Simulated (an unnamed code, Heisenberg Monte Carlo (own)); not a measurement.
**From J_ij to an ordering temperature, by hand: RbMnF3**

Given the computed couplings of RbMnF3, work out by hand what they imply, and check the program's own numbers.

Calculated with the unnamed code; PBEsol with U = 4 eV on Mn d; plane-wave spin-polarised DFT, collinear, default PAW files, exchange couplings from one run's states.

**Measured values to reproduce.**

“Incipient geometric lattice instability of cubic fluoroperovskites” (2021, arxiv:2110.13026) quotes from earlier work for RbMnF3, cubic perovskite (literature value for the cubic antiferromagnet): ordering temperature (Neel temperature) 83.5 K.

In doubt: couplings from runs with rigid moments are approximate, which bears on exchange couplings and what follows from them.

### 1. The starting structure

It takes space group Pm-3m (No. 221, cubic). Conventional cell: a = 4.232 Å, b = 4.232 Å, c = 4.232 Å, α = 90.00°, β = 90.00°, γ = 90.00°. Nearest to Rb lie 12 F at 2.99 Å. Mn has 6 F at 2.12 Å nearest. F has 2 Mn at 2.12 Å and 4 Rb at 2.99 Å nearest. Farther neighbours and most contacts between anions are not listed.

### 2. The couplings

File input.yaml:

```yaml
crystal:
  lattice:
    - [8.46494428, 0.0, 0.0]
    - [4.23247214, 4.23247214, 0.0]
    - [4.23247214, 0.0, 4.23247214]
  atoms:
    - { symbol: Rb, position: [0.0, 0.0, 0.0] }
    - { symbol: Rb, position: [0.5, 0.0, 0.0] }
    - { symbol: Mn, position: [0.75, 0.5, 0.5], spin: 4.2 }
    - { symbol: Mn, position: [0.25, 0.5, 0.5], spin: -4.2 }
    - { symbol: F, position: [0.0, 0.0, 0.5] }
    - { symbol: F, position: [0.5, 0.0, 0.5] }
    - { symbol: F, position: [0.0, 0.5, 0.0] }
    - { symbol: F, position: [0.5, 0.5, 0.0] }
    - { symbol: F, position: [0.5, 0.5, 0.5] }
    - { symbol: F, position: [0.0, 0.5, 0.5] }
magnetization:
  spin_polarized: true
kpoints:
  mp_grid: { grid: [4, 8, 8] }
  band_path:
    path:
      - [0.0, 0.0, 0.0]
      - [0.0, 0.5, 0.0]
      - [0.25, 0.625, 0.25]
      - [0.75, 0.75, 0.375]
      - [0.0, 0.0, 0.0]
      - [0.5, 0.5, 0.5]
      - [0.5, 0.75, 0.25]
    npoints: 11
hamiltonian:
  xc: pbesol
  hubbard:
    sites: [{ species: Mn, l: d, u_eff: 4.0, starting_ns: occupation_matrices }]
scf:
  occupations: { method: fermi_dirac, width: 0.05 }
  lower_state_search: "off"
output:
  write_bands: true
  eigenstates:
    nscf_kmesh: { grid: [5, 10, 10] }
    top_band: c90
    exchange_couplings: { magnetic: [{ species: Mn }] }
checkpoint:
  read: ground.run
```

Started as:

```bash
$ dft run input.yaml --threads 8 --pin off --max-ram 15360MiB --backend cpu --events-out ev --progress --plain --runs-dir out
```

Numbers of over 12 decimals in the logs are rounded to 6 here.

What it wrote:

```text
[...]
k-point 1 ↑: bands = [... 41 lower, 3.7172, 3.7172, 5.0496, 5.0651, 9.6596, 11.2884, 11.2884, 11.2983, ... 11 higher]
  k-point 2 ↑: bands = [... 41 lower, 3.8332, 3.8332, 5.0026, 5.0508, 10.3427, 11.3028, 11.3028, 11.3118, ... 11 higher]
  k-point 18 ↓: bands = [... 41 lower, 3.8125, 3.8125, 5.1352, 5.1352, 11.2981, 11.2981, 11.3008, 11.4979, ... 11 higher]
Occupation matrices written to <dir>
[key lines of the parts left out:]
SCF converged after 13 iterations
Magnetization: 0.0000 μB (45.0000 up, 45.0000 down)
Free energy (F): -18981.447706 eV
Fermi energy:    7.388211 eV
```

Elapsed: 3.8 min, on 8 threads of Arm Neoverse V2, shared host; peak memory 3.6 GiB; 30 min of CPU time.

This run about the antiferromagnetic state, at constrained moments, gave the couplings below. The convention is E = −Σ J_ij e_i·e_j over ordered pairs of unit vectors, so every pair counts twice and J > 0 favours parallel moments. The Mn atoms that carry the moments see the same couplings, so one of them stands for all; s is +1 for neighbours whose moment is parallel in this state and −1 for opposed ones.

```tsv
distance (Å)	neighbours z	s	J (meV)
4.23	6	-1	-2.08
5.99	12	+1	-0.0284
```

Shells beyond 5.99 Å are left out: from this cut on the running sum stays, over the next shells, within 2.5 % of the sum out to 10.4 Å, so closeness to the program's value is partly built in; the exercise shows the formula.

### 3. The molecular field

In mean field each spin sees h = 2 J₀ m along its own direction, with J₀ = Σ z s J (the 2 comes from counting each pair twice). For classical unit spins m = coth x − 1/x with x = h/k_BT, which is x/3 for small x, so order sets in at k_BT = 2 J₀/3.

| distance (Å) | z × s × J | term (meV) | running J₀ (meV) | 2 J₀/3k_B (K) |
| --- | --- | --- | --- | --- |
| 4.23 | 6 × (-1) × (-2.08) | 12.5 | 12.5 | 96.6 |
| 5.99 | 12 × (+1) × (-0.0284) | -0.341 | 12.1 | 93.9 |

With k_B = 0.08617 meV/K: T = 2 × 12.14 / (3 × 0.08617) = 93.9 K. The program, summing all shells, gives 94.1 K.

### 4. Energies of other orders

The energy of a collinear order is −Σ z s J a spin, with the signs s of that order. Summed by program over every pair out to 10.4 Å, against the free energies of self-consistent runs at a smearing of 0.05 eV (meV a magnetic atom, above «antiferro q=(1/2,1/2,1/2) +−»; q in fractions of the reciprocal vectors of the smallest cell):

| typed order | from the couplings | self-consistent | largest moment (μB) |
| --- | --- | --- | --- |
| antiferro q=(0,1/2,1/2) +− | 7.88 | 7.39 | 4.22 |
| antiferro q=(0,0,1/2) +− | 16.2 | 15.7 | 4.22 |
| ferro + | 25.0 | 24.7 | 4.23 |

### 5. Results

* J₀ from the table: 12.1 meV
* mean-field temperature by hand: 93.9 K
* mean-field temperature of the program: 94.1 K

**Reading.** The table gives J₀ = 12.1 meV and a mean-field temperature of 93.9 K, 0.24 % from the program's value. Summed by distance, the neighbours at 4.23 Å support the order most, with 12.5 meV. The couplings miss the energies of the other orders by up to 7 %; leaving out the last 1 Å of pairs moves the sums by under 0.01 meV. Fluctuations lower the estimate: 61.4 K by Tyablikov, 64.2 K by Monte Carlo (own code), smoothed heat-capacity peak and 70.1 K by its susceptibility peak, against 94.1 K in mean field.

To bear in mind: The temperatures are classical; the common factor (S+1)/S = 1.4 would raise each of them, so which level comes nearest to experiment can rest on a cancellation. On simple test lattices, Monte Carlo cells of this size put the heat-capacity peak about 5 % under the transition. In sibling runs with other settings (the Hubbard U, the kind of rotation, the functional and Hund's J; 1 of 7 at rigid moments) the mean-field temperature, where this order stays the lowest by its couplings, runs from 60.6 to 269 K. This exercise is set only for crystals whose listed pairs give the program's mean-field value within 4 %, so that agreement is no test of the method. Temperatures are for classical spins of fixed length. The cell is a computed entry of a database, at its computed volume; whether it is the phase that this substance takes at low temperature was not checked, so the results belong to this structure alone. The program's own search for lower states was off in the run that this rests on.

Computed beside measured:

```
                quantity  measured  mean field, by hand     Tyablikov  Monte Carlo (own code), smoothed heat-capacity peak  its susceptibility peak
ordering temperature (K)      83.5         94 (+12.5 %)  61 (-26.4 %)                                         64 (-23.1 %)             70 (-16.0 %)
```

Measured values from arxiv:2110.13026 (2021).

How well it matches: For the ordering temperature, of the levels listed nearest comes mean field, by hand (+12.5 %) and farthest Tyablikov (-26.4 %). No cell relaxation is part of this session.

[Logs and program files are shortened in this print: banners, set-up blocks, solver, clock and traceback lines can be left out without a mark of their own.]

[Logs are printed without paths, hosts, clocks, repeated set-up lines and the standing remarks that a program may print on its own settings, such as how far it seeks lower states.]

[Hosts, paths, dates, database ids (printed as entryN), source tags and the programs' standing remarks are cut or masked in the printed files.]

[Where a cell is said to come from a database of computed structures, the database is the Materials Project.]
